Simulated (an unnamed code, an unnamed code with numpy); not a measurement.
# Band extrema and thermoelectric coefficients of ZrO2, part 2 of 2

Aim: where do the bands of ZrO2 have their extrema, how heavy are electrons and holes, and what Seebeck coefficient follows?

unnamed code; DFT PBEsol, scalar-relativistic, plane waves, PAW; PAW set soft_1.

So far. Step 5 (Band mesh and path): The path shows an indirect gap of 4.15 eV (valence top between Y and Γ, conduction bottom at Γ). The least direct gap is 4.33 eV. Step 8 (Curvature at the band edges): The refined gap is 4.147 eV, 31 meV under the value on the ground-state mesh, which misses an extremum.

## Step 9: Transport from the interpolated bands

Boltzmann transport with one relaxation time: doping only moves the chemical potential, and τ drops out of the Seebeck and Hall coefficients.

This step: DFT PBEsol, scalar-relativistic, plane waves, PAW; PAW set soft_1 (unnamed code with numpy post-processing).

Numbers from this step:

* hole density-of-states mass at 300 K: 4.35 m_e, all valleys
* electron density-of-states mass at 300 K: 2.83 m_e, all valleys; rough where light
* gap used: 4.147 eV

Rigid bands, constant relaxation time; rows that the mesh does not resolve are left out. Transport, by row, the first 40 of 48 rows:

| T (K) | doping (cm^-3, + holes) | mu - E_VBM (eV) | S x (uV/K) | S y (uV/K) | S z (uV/K) | sigma/tau x (1/(Ω m s)) | sigma/tau y (1/(Ω m s)) | sigma/tau z (1/(Ω m s)) | kappa_e/tau x (W/(m K s)) | kappa_e/tau y (W/(m K s)) | kappa_e/tau z (W/(m K s)) | S² sigma/tau x (W/(m K² s)) | S² sigma/tau y (W/(m K² s)) | S² sigma/tau z (W/(m K² s)) | R_H, B along z (cm³/C) | Lorenz number (1e-8 V²/K²) | conductivity mass (m_e) | minority/majority carriers | mean S with tau ~ 1/DOS (uV/K) |
| --- | --- | --- | --- | --- | --- | --- | --- | --- | --- | --- | --- | --- | --- | --- | --- | --- | --- | --- | --- |
| 300 | -1.00e21 | 4.223 | -183.9 | -236.5 | -130.3 | 8.95e18 | 6.74e18 | 1.01e19 | 5.58e13 | 4.42e13 | 5.96e13 | 3.03e11 | 3.77e11 | 1.72e11 | -0.00411 | 2.06 | 3.27 | 2.60e-72 | -46.3 |
| 300 | -3.00e20 | 4.181 | -245.8 | -315.2 | -195.2 | 2.90e18 | 1.82e18 | 3.96e18 | 2.34e13 | 1.66e13 | 2.37e13 | 1.75e11 | 1.80e11 | 1.51e11 | -0.0138 | 2.44 | 2.92 | 4.50e-71 | -85.9 |
| 300 | -1.00e20 | 4.147 | -309.6 | -384.5 | -269.8 | 1.04e18 | 5.90e17 | 1.48e18 | 9.28e12 | 6.44e12 | 8.95e12 | 9.97e10 | 8.73e10 | 1.08e11 | -0.0441 | 2.64 | 2.72 | 5.00e-70 | -157.4 |
| 300 | -3.00e19 | 4.113 | -397.4 | -473.8 | -364.4 | 3.26e17 | 1.77e17 | 4.66e17 | 2.99e12 | 2.06e12 | 2.82e12 | 5.14e10 | 3.96e10 | 6.19e10 | -0.153 | 2.71 | 2.62 | 6.10e-69 | -251.6 |
| 300 | -1.00e19 | 4.084 | -486.8 | -563.6 | -456.2 | 1.10e17 | 5.89e16 | 1.58e17 | 1.02e12 | 7.02e11 | 9.56e11 | 2.61e10 | 1.87e10 | 3.28e10 | -0.467 | 2.73 | 2.59 | 5.70e-68 | -343.3 |
| 300 | -3.00e18 | 4.052 | -588.6 | -665.5 | -558.9 | 3.32e16 | 1.77e16 | 4.75e16 | 3.08e11 | 2.12e11 | 2.88e11 | 1.15e10 | 7.82e9 | 1.48e10 | -1.56 | 2.74 | 2.58 | 6.40e-67 | -445.9 |
| 300 | -1.00e18 | 4.024 | -682.7 | -759.7 | -653.2 | 1.11e16 | 5.89e15 | 1.58e16 | 1.03e11 | 7.08e10 | 9.62e10 | 5.17e9 | 3.40e9 | 6.77e9 | -4.7 | 2.74 | 2.57 | 5.80e-66 | -540.3 |
| 300 | -1.00e17 | 3.964 | -880.9 | -957.9 | -851.5 | 1.11e15 | 5.89e14 | 1.59e15 | 1.03e10 | 7.09e9 | 9.63e9 | 8.62e8 | 5.40e8 | 1.15e9 | -47.1 | 2.74 | 2.57 | 5.80e-64 | -738.6 |
| 300 | 1.00e17 | 0.1999 | 889.9 | 840.2 | 865.6 | 9.10e14 | 3.03e15 | 9.62e14 | 6.87e9 | 1.52e10 | 5.17e9 | 7.21e8 | 2.14e9 | 7.21e8 | 52.5 | 1.85 | 1.72 | 5.80e-64 | 800.4 |
| 300 | 1.00e18 | 0.1403 | 691.6 | 641.8 | 667.2 | 9.11e15 | 3.03e16 | 9.62e15 | 6.87e10 | 1.52e11 | 5.17e10 | 4.36e9 | 1.25e10 | 4.28e9 | 5.24 | 1.85 | 1.72 | 5.80e-66 | 602 |
| 300 | 3.00e18 | 0.1118 | 597.1 | 547.3 | 572.5 | 2.73e16 | 9.09e16 | 2.89e16 | 2.06e11 | 4.57e11 | 1.55e11 | 9.74e9 | 2.72e10 | 9.47e9 | 1.75 | 1.85 | 1.72 | 6.40e-67 | 507.5 |
| 300 | 1.00e19 | 0.0803 | 493.9 | 443.9 | 469 | 9.12e16 | 3.02e17 | 9.64e16 | 6.88e11 | 1.53e12 | 5.18e11 | 2.23e10 | 5.96e10 | 2.12e10 | 0.523 | 1.86 | 1.73 | 5.70e-68 | 404.4 |
| 300 | 3.00e19 | 0.0509 | 400.8 | 350.1 | 374.9 | 2.75e17 | 9.02e17 | 2.90e17 | 2.07e12 | 4.59e12 | 1.56e12 | 4.42e10 | 1.11e11 | 4.08e10 | 0.174 | 1.87 | 1.73 | 6.00e-69 | 311.4 |
| 300 | 1.00e20 | 0.0162 | 301.9 | 249.7 | 273 | 9.33e17 | 2.95e18 | 9.75e17 | 6.99e12 | 1.54e13 | 5.30e12 | 8.51e10 | 1.84e11 | 7.27e10 | 0.0513 | 1.9 | 1.74 | 4.70e-70 | 212.8 |
| 300 | 3.00e20 | -0.0221 | 217.4 | 164.2 | 183.9 | 2.97e18 | 8.37e18 | 2.96e18 | 2.21e13 | 4.75e13 | 1.66e13 | 1.41e11 | 2.26e11 | 1.00e11 | 0.0165 | 2.01 | 1.77 | 3.60e-71 | 129.5 |
| 300 | 1.00e21 | -0.0829 | 138.2 | 93.6 | 100.7 | 1.15e19 | 2.35e19 | 9.46e18 | 8.88e13 | 1.61e14 | 5.82e13 | 2.20e11 | 2.05e11 | 9.60e10 | 0.00457 | 2.31 | 1.9 | 1.00e-72 | 46.7 |
| 600 | -1.00e21 | 4.174 | -244.1 | -291 | -210.7 | 8.01e18 | 8.21e18 | 7.33e18 | 6.62e13 | 7.34e13 | 6.57e13 | 4.77e11 | 6.95e11 | 3.25e11 | -0.00342 | 1.45 | 3.59 | 5.80e-36 | -151.1 |
| 600 | -3.00e20 | 4.105 | -341.9 | -394.2 | -303.8 | 2.48e18 | 2.38e18 | 2.43e18 | 2.17e13 | 2.24e13 | 2.17e13 | 2.90e11 | 3.70e11 | 2.24e11 | -0.0117 | 1.5 | 3.48 | 7.40e-35 | -225.9 |
| 600 | -1.00e20 | 4.046 | -433.8 | -488.2 | -394.5 | 8.36e17 | 7.86e17 | 8.38e17 | 7.51e12 | 7.57e12 | 7.49e12 | 1.57e11 | 1.87e11 | 1.30e11 | -0.0353 | 1.53 | 3.44 | 6.90e-34 | -311.1 |
| 600 | -3.00e19 | 3.983 | -536.4 | -591.7 | -496.7 | 2.52e17 | 2.35e17 | 2.55e17 | 2.29e12 | 2.28e12 | 2.28e12 | 7.24e10 | 8.23e10 | 6.28e10 | -0.118 | 1.54 | 3.42 | 7.80e-33 | -411.4 |
| 600 | -1.00e19 | 3.926 | -630.7 | -686.3 | -590.9 | 8.41e16 | 7.83e16 | 8.52e16 | 7.66e11 | 7.63e11 | 7.63e11 | 3.34e10 | 3.69e10 | 2.98e10 | -0.355 | 1.54 | 3.42 | 7.10e-32 | -505.1 |
| 600 | -3.00e18 | 3.864 | -734.3 | -790 | -694.5 | 2.52e16 | 2.35e16 | 2.56e16 | 2.30e11 | 2.29e11 | 2.29e11 | 1.36e10 | 1.46e10 | 1.23e10 | -1.18 | 1.54 | 3.41 | 7.80e-31 | -608.5 |
| 600 | -1.00e18 | 3.807 | -828.9 | -884.6 | -789.2 | 8.41e15 | 7.82e15 | 8.53e15 | 7.68e10 | 7.63e10 | 7.64e10 | 5.78e9 | 6.12e9 | 5.31e9 | -3.55 | 1.54 | 3.41 | 7.10e-30 | -703.1 |
| 600 | -1.00e17 | 3.688 | -1027 | -1083 | -987.6 | 8.41e14 | 7.82e14 | 8.54e14 | 7.68e9 | 7.63e9 | 7.64e9 | 8.88e8 | 9.18e8 | 8.32e8 | -35.5 | 1.54 | 3.41 | 7.10e-28 | -901.5 |
| 600 | 1.00e17 | 0.4553 | 1012 | 946.5 | 958.3 | 1.10e15 | 2.23e15 | 8.23e14 | 1.38e10 | 2.25e10 | 8.26e9 | 1.12e9 | 2.00e9 | 7.56e8 | 43.3 | 1.79 | 2.04 | 7.10e-28 | 887.5 |
| 600 | 1.00e18 | 0.3362 | 813.3 | 748.1 | 759.9 | 1.10e16 | 2.23e16 | 8.23e15 | 1.38e11 | 2.25e11 | 8.26e10 | 7.25e9 | 1.25e10 | 4.75e9 | 4.33 | 1.79 | 2.04 | 7.10e-30 | 689.1 |
| 600 | 3.00e18 | 0.2793 | 718.7 | 653.5 | 665.3 | 3.29e16 | 6.68e16 | 2.47e16 | 4.14e11 | 6.75e11 | 2.48e11 | 1.70e10 | 2.85e10 | 1.09e10 | 1.44 | 1.79 | 2.04 | 7.80e-31 | 594.4 |
| 600 | 1.00e19 | 0.2169 | 615 | 549.9 | 561.6 | 1.10e17 | 2.23e17 | 8.22e16 | 1.38e12 | 2.25e12 | 8.26e11 | 4.15e10 | 6.73e10 | 2.59e10 | 0.433 | 1.79 | 2.04 | 7.00e-32 | 490.8 |
| 600 | 3.00e19 | 0.1596 | 520.7 | 455.8 | 467.3 | 3.30e17 | 6.65e17 | 2.46e17 | 4.14e12 | 6.73e12 | 2.48e12 | 8.93e10 | 1.38e11 | 5.37e10 | 0.144 | 1.79 | 2.04 | 7.70e-33 | 396.5 |
| 600 | 1.00e20 | 0.0955 | 418 | 353.8 | 364.6 | 1.10e18 | 2.19e18 | 8.15e17 | 1.38e13 | 2.23e13 | 8.25e12 | 1.93e11 | 2.74e11 | 1.08e11 | 0.0429 | 1.8 | 2.06 | 6.70e-34 | 294.1 |
| 600 | 3.00e20 | 0.0337 | 326.2 | 264.2 | 273.2 | 3.36e18 | 6.34e18 | 2.40e18 | 4.11e13 | 6.57e13 | 2.46e13 | 3.58e11 | 4.43e11 | 1.79e11 | 0.0141 | 1.81 | 2.1 | 6.80e-35 | 202.9 |
| 600 | 1.00e21 | -0.0437 | 231.2 | 176.5 | 180.6 | 1.16e19 | 1.90e19 | 7.41e18 | 1.33e14 | 2.02e14 | 7.97e13 | 6.20e11 | 5.92e11 | 2.42e11 | 0.00399 | 1.82 | 2.22 | 4.50e-36 | 110 |
| 900 | -1.00e21 | 4.112 | -274.8 | -309.7 | -255.1 | 7.00e18 | 8.50e18 | 5.85e18 | 7.19e13 | 8.22e13 | 6.94e13 | 5.29e11 | 8.16e11 | 3.81e11 | -0.00232 | 1.16 | 3.96 | 1.40e-23 | -217.9 |
| 900 | -3.00e20 | 4.012 | -377.5 | -414.6 | -355.1 | 2.14e18 | 2.52e18 | 1.85e18 | 2.20e13 | 2.46e13 | 2.15e13 | 3.06e11 | 4.34e11 | 2.33e11 | -0.00814 | 1.16 | 3.89 | 1.70e-22 | -308.5 |
| 900 | -1.00e20 | 3.925 | -471.7 | -509.6 | -448.5 | 7.19e17 | 8.39e17 | 6.25e17 | 7.39e12 | 8.20e12 | 7.25e12 | 1.60e11 | 2.18e11 | 1.26e11 | -0.0248 | 1.16 | 3.87 | 1.50e-21 | -398.9 |
| 900 | -3.00e19 | 3.831 | -575.3 | -613.4 | -551.8 | 2.16e17 | 2.51e17 | 1.89e17 | 2.22e12 | 2.46e12 | 2.18e12 | 7.16e10 | 9.45e10 | 5.75e10 | -0.083 | 1.16 | 3.86 | 1.70e-20 | -501.2 |
| 900 | -1.00e19 | 3.746 | -670 | -708.1 | -646.4 | 7.21e16 | 8.37e16 | 6.30e16 | 7.41e11 | 8.21e11 | 7.28e11 | 3.24e10 | 4.20e10 | 2.63e10 | -0.249 | 1.16 | 3.86 | 1.50e-19 | -595.4 |
| 900 | -3.00e18 | 3.653 | -773.7 | -811.9 | -750.1 | 2.16e16 | 2.51e16 | 1.89e16 | 2.22e11 | 2.46e11 | 2.19e11 | 1.30e10 | 1.66e10 | 1.06e10 | -0.831 | 1.16 | 3.86 | 1.70e-18 | -699 |
| 900 | -1.00e18 | 3.567 | -868.4 | -906.5 | -844.7 | 7.22e15 | 8.37e15 | 6.30e15 | 7.42e10 | 8.21e10 | 7.29e10 | 5.44e9 | 6.88e9 | 4.50e9 | -2.49 | 1.16 | 3.86 | 1.60e-17 | -793.6 |
| 900 | -1.00e17 | 3.389 | -1067 | -1105 | -1043 | 7.22e14 | 8.37e14 | 6.30e14 | 7.42e9 | 8.21e9 | 7.29e9 | 8.21e8 | 1.02e9 | 6.86e8 | -24.9 | 1.16 | 3.86 | 1.60e-15 | -992 |

Mean of the diagonal. The Seebeck coefficient by p-type doping:

| p-type doping (cm^-3) | 300 K (μV/K) | 600 K (μV/K) | 900 K (μV/K) |
| --- | --- | --- | --- |
| 1.0e17 | 865 | 972 | 1032 |
| 1.0e18 | 667 | 774 | 834 |
| 3.0e18 | 572 | 679 | 739 |
| 1.0e19 | 469 | 576 | 635 |
| 3.0e19 | 375 | 481 | 541 |
| 1.0e20 | 275 | 379 | 438 |
| 3.0e20 | 188 | 288 | 345 |
| 1.0e21 | 111 | 196 | 246 |

The density of states has structure finer than the step of the table below, so its rows give means over 0.2 eV, whole bins alone (the curve runs from -1.5 to 5.62 eV). Peaks (eV: height): -1.26: 15.9, -0.38: 19.4, 4.50: 10.9, 4.94: 12.6.

Table of density of states by energy, zero at the valence-band maximum; means over each step:

| energy (eV) | density of states (states/eV/cell) |
| --- | --- |
| -1.4 | 10.7 |
| -1.2 | 12.7 |
| -1.0 | 12.2 |
| -0.8 | 11.0 |
| -0.6 | 13.1 |
| -0.4 | 16.8 |
| -0.2 | 7.10 |
| 0.0 | 0.787 |
| 0.2 | 0 |
| 0.4 | 0 |
| 0.6 | 0 |
| 0.8 | 0 |
| 1.0 | 0 |
| 1.2 | 0 |
| 1.4 | 0 |
| 1.6 | 0 |
| 1.8 | 0 |
| 2.0 | 0 |
| 2.2 | 0 |
| 2.4 | 0 |
| 2.6 | 0 |
| 2.8 | 0 |
| 3.0 | 0 |
| 3.2 | 0 |
| 3.4 | 0 |
| 3.6 | 0 |
| 3.8 | 0 |
| 4.0 | 0 |
| 4.2 | 3.07 |
| 4.4 | 9.61 |
| 4.6 | 9.12 |
| 4.8 | 9.46 |
| 5.0 | 10.3 |
| 5.2 | 4.35 |
| 5.4 | 6.97 |

Settings: bands on 6×12×8 points, 909 star functions (5 a point), sums on 33×77×48; no shift of the gap.

The thermal density-of-states mass of electrons, 2.8 mₑ, differs from 1.8 mₑ from the curvature and the valley count: higher valleys or non-parabolic bands add states within kT.

## Step 10: Results

```
gap                                                      : 4.147 eV, indirect
valence-band maximum                                     : Γ–Y at 0.78
conduction-band minimum                                  : Γ
electron masses (mₑ)                                     : 1.06, 1.47, 3.6
hole masses (mₑ)                                         : 1.27, 3.22, 4.48
hole valleys                                             : 2
Seebeck coefficient at 300 K, n-type 1e19 cm⁻³ (x, y, z) : -487, -564, -456 µV/K
Seebeck coefficient at 300 K, p-type 1e19 cm⁻³ (x, y, z) : 494, 444, 469 µV/K
```

What this shows: ZrO2 has an indirect gap of 4.15 eV at this level, from Γ–Y at 0.78 to Γ, with conductivity masses of 1.6 mₑ (from the curvature) for electrons and 2.3 mₑ for holes. The thermal electron mass at 300 K is 2.6 mₑ, far from the curvature value, so the band is not a simple parabola over kT or further valleys take part. The conduction valley is strongly anisotropic: its heaviest mass is 3.4 times its lightest. A second conduction valley lies only 0.093 eV higher and fills at high doping or temperature. At 1e20 cm⁻³ and 300 K the power factor over τ is larger for holes, by a factor of 1.2; equal relaxation times are assumed, which favours heavy bands. Between 1e17 and 1e18 cm⁻³ the Seebeck coefficient of holes falls by 198 µV/K, the (k/e) ln 10 = 198 µV/K a decade of a non-degenerate gas. At 300 K and 1e18 cm⁻³ the electrons give a Lorenz number of 2.74e-8 V²/K², against 1.86e-8 for one parabolic band: non-parabolic or further bands raise it, and so does an edge that the interpolation resolves poorly, so the value is rough. Semilocal functionals usually give gaps that are too small, and light masses that are too light along with them. Spin–orbit coupling is left out, which can shift and split bands of the heavier elements. The PAW files were made for PBE, whichever functional acts on the valence electrons.

Measured cost of this study's runs, whether or not they are used above (unnamed code, PBEsol, ZrO2, 12 atoms, k-mesh 4×6×4, cutoff 600 eV), all on 4 threads of Arm Neoverse V1, shared host:

| run | dense mesh | runs | wall time |
| --- | --- | --- | --- |
| SCF | – | 1 | 10 s |
| cell relaxation | – | 2 | 41 to 71 s each |
| SCF, dense-mesh levels and bands, from a saved state | 6×12×8 | 1 | 50 s |
| SCF and states at listed k-points, from a saved state | – | 3 | 20 to 55 s each |

Each time is that of one step. Some steps read the files of earlier runs, which need not all be listed here.

[Launcher and loader lines and one remark on files are left out of these logs.]

[Logs are printed without paths, hosts, clocks, repeated set-up lines and the standing remarks that a program may print on its own settings, such as how far it seeks lower states.]

[Hosts, paths, dates, database ids (printed as entryN), source tags and the programs' standing remarks are cut or masked in the printed files.]
